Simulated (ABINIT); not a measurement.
# Quasiparticle gap of Ag3SI (R3) in ABINIT, part 2 of 3

Wanted: ground state, empty states, screening and self-energy for Ag3SI (R3).

ABINIT 10.8.3; LDA and many-body steps on it, plane waves. Known limits of the many-body steps: not at the basis limit; mesh may overstate the screening; d shell near the gap, gap tends to lie low; no spin-orbit coupling; coarse k mesh.

So far. Step 2 (Ground state): The gap is indirect, with the least direct gap 0.39 eV higher.

### 3. Bands along the symmetry lines

Level of this step: DFT, LDA, plane waves, norm-conserving pseudopotentials (ABINIT).

The cheap functional maps the bands first; the places of the edges decide which points the dearer methods must see.

File run.abi:

```
acell 3*1.0 Angstrom
rprim 
  3.441686693909 1.987058739195 2.810125418200
  -3.441686693909 1.987058739195 2.810125418200
  0.000000000000 -3.974117478390 2.810125418200
ntypat 3
znucl 47 16 53
natom 5
typat 1 1 1 2 3
xred 
  0.530000000000 0.889500000000 0.017500000000
  0.017500000000 0.530000000000 0.889500000000
  0.889500000000 0.017500000000 0.530000000000
  0.031900000000 0.031900000000 0.031900000000
  0.500000000000 0.500000000000 0.500000000000
pp_dirpath "pseudos"
pseudos "Ag.upf, S.upf, I.upf"
ecut 39
iscf -2
irdden 1
kptopt 0
nkpt 59
kpt 
  0.00000000 0.00000000 0.00000000
  0.06250000 0.06250000 0.06250000
  0.12500000 0.12500000 0.12500000
  0.18750000 0.18750000 0.18750000
  0.25000000 0.25000000 0.25000000
  0.31250000 0.31250000 0.31250000
  0.37500000 0.37500000 0.37500000
  0.43750000 0.43750000 0.43750000
  0.50000000 0.50000000 0.50000000
  0.50000000 0.50000000 0.50000000
  0.50000000 0.50000000 0.50000000
  0.50000000 0.50000000 0.50000000
  0.50000000 0.50000000 0.50000000
  0.50000000 0.50000000 0.50000000
  0.50000000 0.50000000 0.50000000
  0.50000000 0.50000000 0.50000000
  0.50000000 0.50000000 0.50000000
  0.50000000 -0.50000000 0.50000000
  0.50000000 -0.43750000 0.43750000
  0.50000000 -0.37500000 0.37500000
  0.50000000 -0.31250000 0.31250000
  0.50000000 -0.25000000 0.25000000
  0.50000000 -0.18750000 0.18750000
  0.50000000 -0.12500000 0.12500000
  0.50000000 -0.06250000 0.06250000
  0.50000000 0.00000000 0.00000000
  0.43750000 0.00000000 0.00000000
  0.37500000 0.00000000 0.00000000
  0.31250000 0.00000000 0.00000000
  0.25000000 0.00000000 0.00000000
  0.18750000 0.00000000 0.00000000
  0.12500000 0.00000000 0.00000000
  0.06250000 0.00000000 0.00000000
  0.00000000 0.00000000 0.00000000
  0.06250000 -0.06250000 0.00000000
  0.12500000 -0.12500000 0.00000000
  0.18750000 -0.18750000 0.00000000
  0.25000000 -0.25000000 0.00000000
  0.31250000 -0.31250000 0.00000000
  0.37500000 -0.37500000 0.00000000
  0.43750000 -0.43750000 0.00000000
  0.50000000 -0.50000000 -0.00000000
  0.50000000 0.00000000 0.50000000
  0.50000000 0.00000000 0.50000000
  0.50000000 0.00000000 0.50000000
  0.50000000 0.00000000 0.50000000
  0.50000000 0.00000000 0.50000000
  0.50000000 0.00000000 0.50000000
  0.50000000 0.00000000 0.50000000
  0.50000000 0.00000000 0.50000000
  0.50000000 0.00000000 0.50000000
  0.43750000 0.00000000 0.43750000
  0.37500000 0.00000000 0.37500000
  0.31250000 0.00000000 0.31250000
  0.25000000 0.00000000 0.25000000
  0.18750000 0.00000000 0.18750000
  0.12500000 0.00000000 0.12500000
  0.06250000 0.00000000 0.06250000
  0.00000000 0.00000000 0.00000000
istwfk *1
nband 42
nbdbuf 2
tolwfr 1e-08
nstep 40
prtwf 0
prtvol 0
indata_prefix "in"
outdata_prefix "out"
tmpdata_prefix "tmp"
```

Run with:

```console
$ OMP_NUM_THREADS=1 mpirun -n 4 abinit run.abi > log
```

Numbers of over 12 decimals in the logs are rounded to 6 here.

Log:

```text
.Version 10.8.3 of ABINIT. v10.8.2 released Aug 2026.

 Symmetries : space group R3 (#146); Bravais hR (rhombohedral)
[... echo of the input left out ...]
== DATASET  1 ==================================================================
-   mpi_nproc: 4, omp_nthreads: 1 (-1 if OMP is not activated)

--- !DatasetInfo
iteration_state: {dtset: 1, }
dimensions: {natom: 5, nkpt: 59, mband: 42, nsppol: 1, nspinor: 1, nspden: 1, mpw: 9104, }
cutoff_energies: {ecut:  39.0, pawecutdg:  -1.0, }
electrons: {nelect:   7.00000000E+01, charge:   0.00000000E+00, occopt:   1.00000000E+00, tsmear:   1.00000000E-02, }

 Real(R)+Recip(G) space primitive vectors, cartesian coordinates (Bohr,Bohr^-1):
 R(1)=  6.5038453  3.7549968  5.3103674  G(1)=  0.0768776  0.0443853  0.0627703
 R(2)= -6.5038453  3.7549968  5.3103674  G(2)= -0.0768776  0.0443853  0.0627703
 R(3)=  0.0000000 -7.5099936  5.3103674  G(3)=  0.0000000 -0.0887706  0.0627703
 Unit cell volume ucvol=  7.7813615E+02 bohr^3
 Angles (23,13,12)=  9.00000000E+01  9.00000000E+01  9.00000000E+01 degrees

 getcut: wavevector=  0.0000  0.0000  0.0000  ngfft=  54  54  54
         ecut(hartree)=     39.000   => boxcut(ratio)=   2.08839

--- Pseudopotential description ------------------------------------------------
- Ag Generated using ONCVPSP code by D. R. Hamann
- 47.00000  19.00000  180309                  znucl, zion, pspdat
12 -1012 2 -1 1484                            pspcod,pspxc,lmax,lloc,mmax
     nproj     2     2     2
  pspatm : epsatm=   27.75151743
         --- l  ekb(1:nproj) -->
             0    9.563916   -0.377404
             1    3.385278   -0.142579
             2   -1.707172   -0.417657
 pspatm: atomic psp has been read  and splines computed

- S Generated using ONCVPSP code by D. R. Hamann
- 16.00000   6.00000  180309                  znucl, zion, pspdat
12 -1012 2 -1 1132                            pspcod,pspxc,lmax,lloc,mmax
     nproj     2     2     2
  pspatm : epsatm=    8.64647033
         --- l  ekb(1:nproj) -->
[...]
pspatm: atomic psp has been read  and splines computed

- I Generated using ONCVPSP code by D. R. Hamann
- 53.00000   7.00000  180309                  znucl, zion, pspdat
12 -1012 2 -1 1182                            pspcod,pspxc,lmax,lloc,mmax
     nproj     2     2     2
  pspatm : epsatm=   17.18700033
         --- l  ekb(1:nproj) -->
[...]
pspatm: atomic psp has been read  and splines computed

--------------------------------------------------------------------------------

================================================================================
 prteigrs : about to open file out_EIG
 Non-SCF case, kpt    1 (  0.00000  0.00000  0.00000), residuals and eigenvalues=
  8.52E-09  5.49E-09  7.86E-09  5.72E-09  4.56E-09  7.47E-09  3.06E-09  8.76E-09
  4.33E-09  4.32E-09  8.08E-09  8.73E-09  1.81E-09  7.48E-09  4.19E-09  6.26E-09
[...]
Non-SCF case, kpt   58 (  0.06250  0.00000  0.06250), residuals and eigenvalues=
[...]
Non-SCF case, kpt   59 (  0.00000  0.00000  0.00000), residuals and eigenvalues=
[...]
1.1372E-01  1.2004E-01  1.8021E-01  1.8525E-01  1.8525E-01  2.1864E-01
  2.7991E-01  2.7991E-01  4.6469E-01  4.7316E-01  4.7316E-01  4.9037E-01

--- !ResultsGS
iteration_state: {dtset: 1, }
comment   : Summary of ground state results
lattice_vectors:
- [  6.5038453,   3.7549968,   5.3103674, ]
- [ -6.5038453,   3.7549968,   5.3103674, ]
- [  0.0000000,  -7.5099936,   5.3103674, ]
lattice_lengths: [   9.19783,    9.19783,    9.19783, ]
lattice_angles: [ 90.000,  90.000,  90.000, ] # degrees, (23, 13, 12)
lattice_volume:   7.7813615E+02
convergence: {deltae:  0.000E+00, res2:  0.000E+00, residm:  9.982E-09, diffor:  0.000E+00, }
etotal    :  -4.89034552E+02
entropy   :   0.00000000E+00
fermie    :   1.99526610E-01
cartesian_stress_tensor: null
pressure_GPa: null
xred      :
- [  5.3000E-01,   8.8950E-01,   1.7500E-02, Ag]
- [  1.7500E-02,   5.3000E-01,   8.8950E-01, Ag]
- [  8.8950E-01,   1.7500E-02,   5.3000E-01, Ag]
- [  3.1900E-02,   3.1900E-02,   3.1900E-02,  S]
- [  5.0000E-01,   5.0000E-01,   5.0000E-01,  I]
cartesian_forces: null
force_length_stats: {min: null, max: null, mean: null, }

 Integrated electronic density in atomic spheres:
 ------------------------------------------------
 Atom  Sphere_radius  Integrated_density
[...]
================================================================================

 ----iterations are completed or convergence reached----

 Mean square residual over all n,k,spin=   58.229E-10; max=  99.820E-10
 reduced coordinates (array xred) for    5 atoms
[...]
0.031900000000      0.031900000000      0.031900000000
       0.500000000000      0.500000000000      0.500000000000

 cartesian coordinates (angstrom) at end:
    1     -1.237286     2.751083     4.038150
    2     -1.763864    -2.447063     4.038150
    3      3.001151    -0.304020     4.038150
    4     -0.000000    -0.000000     0.268929
    5      0.000000     0.000000     4.215188
 length scales=  1.889726125908  1.889726125908  1.889726125908 bohr
              =  1.000000000000  1.000000000000  1.000000000000 angstroms
 prteigrs : about to open file out_EIG
 Eigenvalues (hartree) for nkpt=  59  k points:
 kpt#   1, nband= 42, wtk=  1.00000, kpt=  0.0000  0.0000  0.0000 (reduced coord)
[...]
kpt#   2, nband= 42, wtk=  1.00000, kpt=  0.0625  0.0625  0.0625 (reduced coord)
[...]
kpt#   3, nband= 42, wtk=  1.00000, kpt=  0.1250  0.1250  0.1250 (reduced coord)
[...]
kpt#  58, nband= 42, wtk=  1.00000, kpt=  0.0625  0.0000  0.0625 (reduced coord)
[...]
0.47682    0.48503
 kpt#  59, nband= 42, wtk=  1.00000, kpt=  0.0000  0.0000  0.0000 (reduced coord)
[...]
0.08247    0.08856    0.09768    0.09768    0.10143    0.11372    0.11372    0.12004
   0.18021    0.18525    0.18525    0.21864    0.27991    0.27991    0.46469    0.47316
   0.47316    0.49037

== END DATASET(S) ==============================================================
================================================================================

 -outvars: echo values of variables after computation  --------
            nband          42
             nkpt          59
          spgroup         146
 [... the other variables as echoed above ...]

 Calculation completed.
```

The job ended after 2.4 min (4 MPI ranks of Arm Neoverse V1, shared host; peak memory 0.64 GiB).

This step gave:

```yaml
gap: 0.4827 eV
k_of_the_valence_top: 0.375, -0.375, 0
k_of_the_conduction_bottom: 0, 0, 0
least_direct_gap: 0.9086 eV
```

The gap is 0.483 eV, −0.037 eV from the run before at this level.

The electronic bands at the labelled points (eV, zero at the top of the highest filled band):

```
     point  band 32  band 33  band 34  band 35  band 36  band 37  band 38  band 39
         Γ    -2.20    -0.56    -0.43    -0.43     0.48     2.15     2.15     7.18
   halfway    -2.14    -1.32    -0.35    -0.14     2.75     4.00     4.16     4.35
         T    -2.54    -1.34    -1.27    -1.27     4.13     4.64     4.64     6.45
jump to H2    -2.54    -1.34    -1.27    -1.27     4.13     4.64     4.64     6.45
jump to H0    -2.54    -1.34    -1.27    -1.27     4.13     4.64     4.64     6.45
   halfway    -1.86    -1.51    -0.51    -0.08     3.02     3.68     4.03     4.59
         L    -1.42    -1.27    -0.93    -0.54     2.99     3.42     3.70     4.31
   halfway    -1.84    -1.09    -0.64    -0.43     1.81     2.44     3.37     5.51
         Γ    -2.20    -0.56    -0.43    -0.43     0.48     2.15     2.15     7.18
   halfway    -1.72    -1.25    -0.57    -0.15     2.11     3.09     3.96     5.01
        S0    -1.04    -0.68    -0.34    -0.04     1.70     2.12     4.64     4.88
jump to S2    -1.04    -0.68    -0.34    -0.04     1.70     2.12     4.64     4.88
 jump to F    -1.04    -0.68    -0.34    -0.04     1.70     2.12     4.64     4.88
   halfway    -1.68    -1.01    -0.64    -0.16     2.06     3.08     3.95     4.93
         Γ    -2.20    -0.56    -0.43    -0.43     0.48     2.15     2.15     7.18
```

### 4. Empty states on the mesh, 2×2×2 mesh, 191 bands

The sums over transitions need many empty states on a uniform mesh; this step solves for them.

File run.abi:

```
acell 3*1.0 Angstrom
rprim 
  3.441686693909 1.987058739195 2.810125418200
  -3.441686693909 1.987058739195 2.810125418200
  0.000000000000 -3.974117478390 2.810125418200
ntypat 3
znucl 47 16 53
natom 5
typat 1 1 1 2 3
xred 
  0.530000000000 0.889500000000 0.017500000000
  0.017500000000 0.530000000000 0.889500000000
  0.889500000000 0.017500000000 0.530000000000
  0.031900000000 0.031900000000 0.031900000000
  0.500000000000 0.500000000000 0.500000000000
pp_dirpath "pseudos"
pseudos "Ag.upf, S.upf, I.upf"
ecut 39
ngkpt 2 2 2
nshiftk 1
shiftk 0 0 0
kptopt 1
chksymbreak 0
iscf -2
irdden 1
istwfk *1
nband 191
nbdbuf 16
tolwfr 1e-09
nstep 60
prtvol 0
indata_prefix "in"
outdata_prefix "out"
tmpdata_prefix "tmp"
```

Log:

```text
.Version 10.8.3 of ABINIT. v10.8.2 released Aug 2026.

 Symmetries : space group R3 (#146); Bravais hR (rhombohedral)
[... echo of the input left out ...]
== DATASET  1 ==================================================================
-   mpi_nproc: 4, omp_nthreads: 1 (-1 if OMP is not activated)

--- !DatasetInfo
iteration_state: {dtset: 1, }
dimensions: {natom: 5, nkpt: 4, mband: 191, nsppol: 1, nspinor: 1, nspden: 1, mpw: 9104, }
cutoff_energies: {ecut:  39.0, pawecutdg:  -1.0, }
electrons: {nelect:   7.00000000E+01, charge:   0.00000000E+00, occopt:   1.00000000E+00, tsmear:   1.00000000E-02, }

 Real(R)+Recip(G) space primitive vectors, cartesian coordinates (Bohr,Bohr^-1):
 R(1)=  6.5038453  3.7549968  5.3103674  G(1)=  0.0768776  0.0443853  0.0627703
 R(2)= -6.5038453  3.7549968  5.3103674  G(2)= -0.0768776  0.0443853  0.0627703
 R(3)=  0.0000000 -7.5099936  5.3103674  G(3)=  0.0000000 -0.0887706  0.0627703
 Unit cell volume ucvol=  7.7813615E+02 bohr^3
 Angles (23,13,12)=  9.00000000E+01  9.00000000E+01  9.00000000E+01 degrees

 getcut: wavevector=  0.0000  0.0000  0.0000  ngfft=  54  54  54
         ecut(hartree)=     39.000   => boxcut(ratio)=   2.08839

--- Pseudopotential description ------------------------------------------------
- Ag Generated using ONCVPSP code by D. R. Hamann
- 47.00000  19.00000  180309                  znucl, zion, pspdat
12 -1012 2 -1 1484                            pspcod,pspxc,lmax,lloc,mmax
     nproj     2     2     2
  pspatm : epsatm=   27.75151743
         --- l  ekb(1:nproj) -->
             0    9.563916   -0.377404
             1    3.385278   -0.142579
             2   -1.707172   -0.417657
 pspatm: atomic psp has been read  and splines computed

- S Generated using ONCVPSP code by D. R. Hamann
- 16.00000   6.00000  180309                  znucl, zion, pspdat
12 -1012 2 -1 1132                            pspcod,pspxc,lmax,lloc,mmax
     nproj     2     2     2
  pspatm : epsatm=    8.64647033
         --- l  ekb(1:nproj) -->
[...]
pspatm: atomic psp has been read  and splines computed

- I Generated using ONCVPSP code by D. R. Hamann
- 53.00000   7.00000  180309                  znucl, zion, pspdat
12 -1012 2 -1 1182                            pspcod,pspxc,lmax,lloc,mmax
     nproj     2     2     2
  pspatm : epsatm=   17.18700033
         --- l  ekb(1:nproj) -->
[...]
pspatm: atomic psp has been read  and splines computed

--------------------------------------------------------------------------------

================================================================================
 prteigrs : about to open file out_EIG
 Non-SCF case, kpt    1 (  0.00000  0.00000  0.00000), residuals and eigenvalues=
  2.52E-10  4.30E-10  7.21E-10  6.08E-10  2.06E-10  4.72E-10  5.25E-10  5.35E-10
  5.95E-10  5.00E-10  4.49E-10  4.89E-10  8.14E-10  3.43E-10  2.73E-10  9.41E-10
  9.91E-10  8.36E-10  1.74E-10  8.06E-10  4.01E-10  7.09E-10  5.46E-10  2.95E-10
[...]
8.02E-06  1.02E-06  1.45E-06  3.80E-05  1.22E-04  7.95E-05  1.25E-03
 -3.1300E+00 -3.1298E+00 -3.1298E+00 -1.7928E+00 -1.7924E+00 -1.7924E+00
 -1.7910E+00 -1.7910E+00 -1.7908E+00 -1.7906E+00 -1.7906E+00 -1.7904E+00
 -2.7865E-01 -2.5106E-01  3.3430E-02  3.3430E-02  3.5118E-02  5.1818E-02
[...]
2.3780E+00  2.4009E+00  2.4069E+00  2.4069E+00  2.4160E+00  2.4160E+00
  2.4381E+00  2.4381E+00  2.4549E+00  2.4672E+00  2.4672E+00  2.4682E+00
  2.4746E+00  2.4747E+00  2.5028E+00  2.5036E+00  2.5088E+00
 prteigrs : prtvol=0 or 1, do not print more k-points.

--- !ResultsGS
iteration_state: {dtset: 1, }
comment   : Summary of ground state results
lattice_vectors:
- [  6.5038453,   3.7549968,   5.3103674, ]
- [ -6.5038453,   3.7549968,   5.3103674, ]
- [  0.0000000,  -7.5099936,   5.3103674, ]
lattice_lengths: [   9.19783,    9.19783,    9.19783, ]
lattice_angles: [ 90.000,  90.000,  90.000, ] # degrees, (23, 13, 12)
lattice_volume:   7.7813615E+02
convergence: {deltae:  0.000E+00, res2:  0.000E+00, residm:  9.950E-10, diffor:  0.000E+00, }
etotal    :  -4.89034552E+02
entropy   :   0.00000000E+00
fermie    :   1.99526610E-01
cartesian_stress_tensor: null
pressure_GPa: null
xred      :
- [  5.3000E-01,   8.8950E-01,   1.7500E-02, Ag]
- [  1.7500E-02,   5.3000E-01,   8.8950E-01, Ag]
- [  8.8950E-01,   1.7500E-02,   5.3000E-01, Ag]
- [  3.1900E-02,   3.1900E-02,   3.1900E-02,  S]
- [  5.0000E-01,   5.0000E-01,   5.0000E-01,  I]
cartesian_forces: null
force_length_stats: {min: null, max: null, mean: null, }

 Integrated electronic density in atomic spheres:
 ------------------------------------------------
 Atom  Sphere_radius  Integrated_density
[...]
================================================================================

 ----iterations are completed or convergence reached----

 Mean square residual over all n,k,spin=   48.862E-11; max=  99.495E-11
 reduced coordinates (array xred) for    5 atoms
[...]
0.031900000000      0.031900000000      0.031900000000
       0.500000000000      0.500000000000      0.500000000000

 cartesian coordinates (angstrom) at end:
    1     -1.237286     2.751083     4.038150
    2     -1.763864    -2.447063     4.038150
    3      3.001151    -0.304020     4.038150
    4     -0.000000    -0.000000     0.268929
    5      0.000000     0.000000     4.215188
 length scales=  1.889726125908  1.889726125908  1.889726125908 bohr
              =  1.000000000000  1.000000000000  1.000000000000 angstroms
 prteigrs : about to open file out_EIG
 Eigenvalues (hartree) for nkpt=   4  k points:
 kpt#   1, nband=191, wtk=  0.12500, kpt=  0.0000  0.0000  0.0000 (reduced coord)
[...]
2.31857    2.32018    2.32018    2.33988    2.33988    2.35451    2.37802    2.40094
   2.40686    2.40686    2.41602    2.41602    2.43812    2.43812    2.45493    2.46720
   2.46721    2.46819    2.47461    2.47467    2.50283    2.50359    2.50883
 prteigrs : prtvol=0 or 1, do not print more k-points.

== END DATASET(S) ==============================================================
================================================================================

 -outvars: echo values of variables after computation  --------
            nband         191
             nkpt           4
          spgroup         146
 [... the other variables as echoed above ...]

 Calculation completed.
```

Run time: 78 s. Hardware: 4 MPI ranks; peak memory 0.49 GiB; 5.2 min of CPU time.

Numbers from this step:

```
gap                                                           : 0.5200 eV
k of the valence top                                          : 0.5, 0.5, 0
k of the conduction bottom                                    : 0, 0, 0
least direct gap                                              : 0.9086 eV
k points computed                                             : 4
lowest point of the top converged band, above the valence top : 58.7869 eV
```

On this mesh the gap is 0.520 eV.

(Part 2 of 3 ends here.)

[Paths, hosts, dates, memory and timing lines, banners, echoed tables and standing remarks are left out of the program output.]

[Logs are printed without paths, hosts, clocks, repeated set-up lines and the standing remarks that a program may print on its own settings, such as how far it seeks lower states.]

[Runs of the session that timed out or met a known fault of the program may be left out.]

[Hosts, paths, dates, database ids (printed as entryN), source tags and the programs' standing remarks are cut or masked in the printed files.]

[G0W0 gaps are taken among the corrected bands and points alone; a level outside them can change the order at an edge.]

[Where the unnamed code stands beside ABINIT at settings called matched, ABINIT's density can come from a denser mesh and the files from another edition; pairs whose starting gaps differed by over 0.03 eV were left out, so agreement reads better than it is.]
